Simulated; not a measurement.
# Os (P6_3/mmc) as a conductor: channels at the Fermi level, part 3 of 3

Is Os (P6_3/mmc) a good ballistic conductor?

unnamed code; plane-wave DFT, PBE, PAW files; ballistic transport by layer matching (Landauer), zero bias.

So far. Step 5 (Current along the normal of (102)): The ballistic conductance of the lead is 1.5e15 S/m², 29 % over the 1.1e15 S/m² of the last finished run.

### Step 9. Transmission mesh of span 130 Å: output.transmission.kmesh = [56, 56]

This rung of the mesh ladder takes 56×56 points.

Contents of input.yaml:

```yaml
crystal:
  lattice:
    - [2.7341, 0.0, 0.0]
    - [-1.36705, 2.3678000565, 0.0]
    - [0.0, 0.0, 4.3197]
  atoms:
    - { symbol: Os, position: [0.6666666667, 0.3333333333, 0.25] }
    - { symbol: Os, position: [0.3333333333, 0.6666666667, 0.75] }
hamiltonian:
  xc: pbe
scf:
  occupations: { method: fermi_dirac, width: 0.1 }
kpoints:
  mp_grid: { grid: [17, 17, 9] }
output:
  transmission:
    leads: [[0, 0]]
    kmesh: [56, 56]
    e_range: [-0.27, 0.27]
    de: 0.036
```

The run is started by

```console
dft run input.yaml --threads 4 --pin off --max-ram 14336MiB --backend cpu --events-out ev --progress --plain --runs-dir out
```

Numbers of over 12 decimals in the logs are rounded to 6 here.

Log:

```text
[...]
Crystal: 2 atoms, lattice volume = 27.965 Å³
Basis set: ecut = 420 eV, 537 PW (Γ)
Bands: 20, of which v1, the nominal top of the filled ones, is band 16 counted from 1 (15 counted from 0)
Symmetry: 24 space group operations
[...]
k-points: 165 of 2601
[...]
SCF iter   1: F=—  HF=-22769.094749 eV  |F-HF|=—  |Δ(HF+E_count)|=         —  Δρ=9.37e-3  dr2=8.66e-3  ethr=1.77e-3  ⟨swp⟩=4.7  Hψ=12837  notcnv=0
[...]
SCF iter   6: F=-22769.099304 eV  HF=-22769.099304 eV  |F-HF|=1.16e-10  |Δ(HF+E_count)|=  5.28e-10  Δρ=1.34e-6  dr2=2.50e-10  ethr=1.68e-11  ⟨swp⟩=1.0  Hψ=9307  notcnv=0
SCF 1 converged in 6 iterations: F = -22769.099304 eV  dr2 = 2.50e-10
[...]
transmission: 174 of 1740 steps passed
transmission: 348 of 1740 steps passed
[...]
transmission: 1740 of 1740 steps passed
SCF converged after 6 iterations
Free energy (F): -22769.099304 eV
[...]
Internal energy: -22769.059197 eV  (E = F + TS)
E sigma→0 (E₀):  -22769.079251 eV
Entropy (-TS):   -0.040107 eV (-20.053 meV/atom)
Fermi energy:    26.055005 eV
[...]
--- Band table (eV; the first three rows and the last of 165) ---
  k-point 0: bands = [... 12 lower, 23.2268, 23.8133, 23.8133, 24.4689, 24.4689, 26.0445, 27.7291, 27.7291]
  k-point 1: bands = [... 12 lower, 23.1362, 23.7115, 23.7115, 24.7038, 24.7038, 25.5411, 27.7505, 27.7505]
  k-point 2: bands = [... 12 lower, 22.8967, 23.4562, 23.4562, 24.4235, 25.2575, 25.2575, 27.7476, 27.7476]
  k-point 164: bands = [... 12 lower, 22.5571, 22.6109, 24.5472, 24.9136, 27.6560, 27.7742, 33.6587, 33.9857]
--- Transmission ---
  basis      : 55 plane waves across, 6 finite elements along
  points     : 290, standing for a mesh of 56 x 56
[...]
crystal 0  : Os2, at the sites [0, 0], period 4.3197 Å: whole cells are its period
[...]
filled         : 1.5 meV over the level at which it is neutral
    channels       : 1.214605e0 a spin
[...]
slowest decay  : 0.0172 /Å at (0.2500, 0.2143)
```

The job ended after 48 s (4 threads of Arm Neoverse V1, shared host; peak memory 0.35 GiB).

This step gave:

| Item | Value |
| --- | --- |
| free energy | -22769.0993 eV |
| energy at zero smearing | -22769.0793 eV |
| Fermi energy | 26.06 eV |
| cell area | 6.474 Å² |
| ballistic conductance of the lead | 1.45e15 S/m² |
| estimated errors of the lead's conductance | 0, 2.2, 0 % (band edges, k-mesh, distance from neutral) |
| lead conductance per cell | 1.211 G₀ |

Per spin. Open channels, zone mean, lead against energy, zero at the Fermi level:

```csv
energy (eV),"open channels, zone mean, lead"
-0.270,1.24
-0.234,1.25
-0.198,1.23
-0.162,1.22
-0.126,1.22
-0.090,1.20
-0.054,1.19
-0.018,1.23
0.018,1.21
0.054,1.20
0.090,1.19
0.126,1.18
0.162,1.17
0.198,1.20
0.234,1.20
0.270,1.20
```

Open channels over k1 and k2. At -0.0180 eV from the Fermi level (the log's summary may quote the solved energy on the other side of it).

Ten even steps from '_' (0.00) to '@' (3.00), each cell a mean:
```
@@@@++--------::--::--------%%@@##------------------------==
--++++--------________::------##==--------------------------
------------::__________::----------------------------------
------------::..............--------------------------------
----::::..::++****************++::..::::::------------------
--::______::##******************##--______..----------------
--::______::##********************##++..______--------------
----..____::##**********************##**::____..------------
------::__::##**************************##--__..------------
==------::::##****************************##++..--------====
@@%%++------******************##************##**::----==@@@@
%%%%++--------**##****************************%%==::----==##
------------::..++##**************************%%==__::------
--------------____--**************************%%==____::----
--------------______::**##********************%%==______::--
--------------::..____..==##******************%%==________--
------------------..______--##################%%==______..--
--------------------------::--==++++++++++++++++::::--------
--------------------------------::______________------------
------------------------------------::________..------------
----------------------------%%%%--------..____::------==@@##
@@++------------------------@@@@**----------------------++@@
```
Columns: k1 (b1) from -0.5 to 0.482; rows upwards: k2 (b2) from -0.5 to 0.482.

K parallel (0, 0); listed up to 1.5 Å⁻¹. Table of Im kz of the slowest decaying states by energy, zero at the Fermi level:

```csv
energy (eV),decay 1 (Å⁻¹),decay 2 (Å⁻¹),decay 3 (Å⁻¹),decay 4 (Å⁻¹)
-0.270,0.464,0.682,1.41,-
-0.234,0.465,0.686,1.40,-
-0.198,0.465,0.689,1.40,-
-0.162,0.466,0.693,1.40,-
-0.126,0.466,0.696,1.39,-
-0.090,0.466,0.700,1.39,-
-0.054,0.466,0.703,1.39,-
-0.018,0.466,0.707,1.38,-
0.018,0.0369,0.466,0.710,1.38
0.054,0.0552,0.466,0.714,1.38
0.090,0.0686,0.466,0.717,1.37
0.126,0.0796,0.465,0.720,1.37
0.162,0.0892,0.465,0.724,1.36
0.198,0.0977,0.464,0.727,1.36
0.234,0.105,0.463,0.730,1.36
0.270,0.113,0.462,0.734,1.35
```

### Step 10. Conductance against the mesh

This step: plane-wave DFT, PBE, PAW files; ballistic transport by layer matching (Landauer), zero bias; conductance against the mesh across the current.

The ballistic conductance of the lead by span of the mesh:

```csv
span of the mesh (Å),ballistic conductance of the lead (S/m²)
20.0,1.4e15
40.0,1.5e15
80.0,1.4e15
130.0,1.4e15
```

### Step 11. Results

```
Sharvin conductance along the normal of (001) : 1.4e15 S/m²
Sharvin conductance along the normal of (100) : 1.1e15 S/m²
Sharvin conductance along the normal of (102) : 1.5e15 S/m²
DOS at the Fermi level per atom               : 0.596 states/eV an atom
r.m.s. Fermi speed                            : 8.1e5 m/s
resistivity × relaxation time                 : 6.7e-22 Ω m s
```

What this shows: Os (P6_3/mmc) conducts ballistically at 1.1 to 1.5×10¹⁵ S/m², near copper's free-electron value, G0 k_F²/4π = 1.14×10¹⁵ S/m² for k_F = 1.36 Å⁻¹. The mean over these directions is 1.3×10¹⁵ S/m²; for a spherical Fermi surface 3/(4 G/A) would give ρλ = 5.6×10⁻¹⁶ Ω m², and narrow wires want a small ρλ. The best direction conducts 29 % more than the worst, well beyond the error estimate of up to 4.7 % for each. This Fermi surface has several sheets, so the spherical formula is a guide alone. With the measured resistivity, 8.1 µΩ cm at 273 K (CRC Handbook of Chemistry and Physics, 84th ed., 2003, Electrical Resistivity of Pure Metals), ρτ gives a relaxation time of 8.3 fs and a mean free path near 6.7 nm. A ballistic conductance counts channels; it says nothing of how often electrons scatter. Spin-orbit coupling is left out, which matters for Os.

[Logs are printed without paths, hosts, clocks, repeated set-up lines and the standing remarks that a program may print on its own settings, such as how far it seeks lower states.]

[Hosts, paths, dates, database ids (printed as entryN), source tags and the programs' standing remarks are cut or masked in the printed files.]
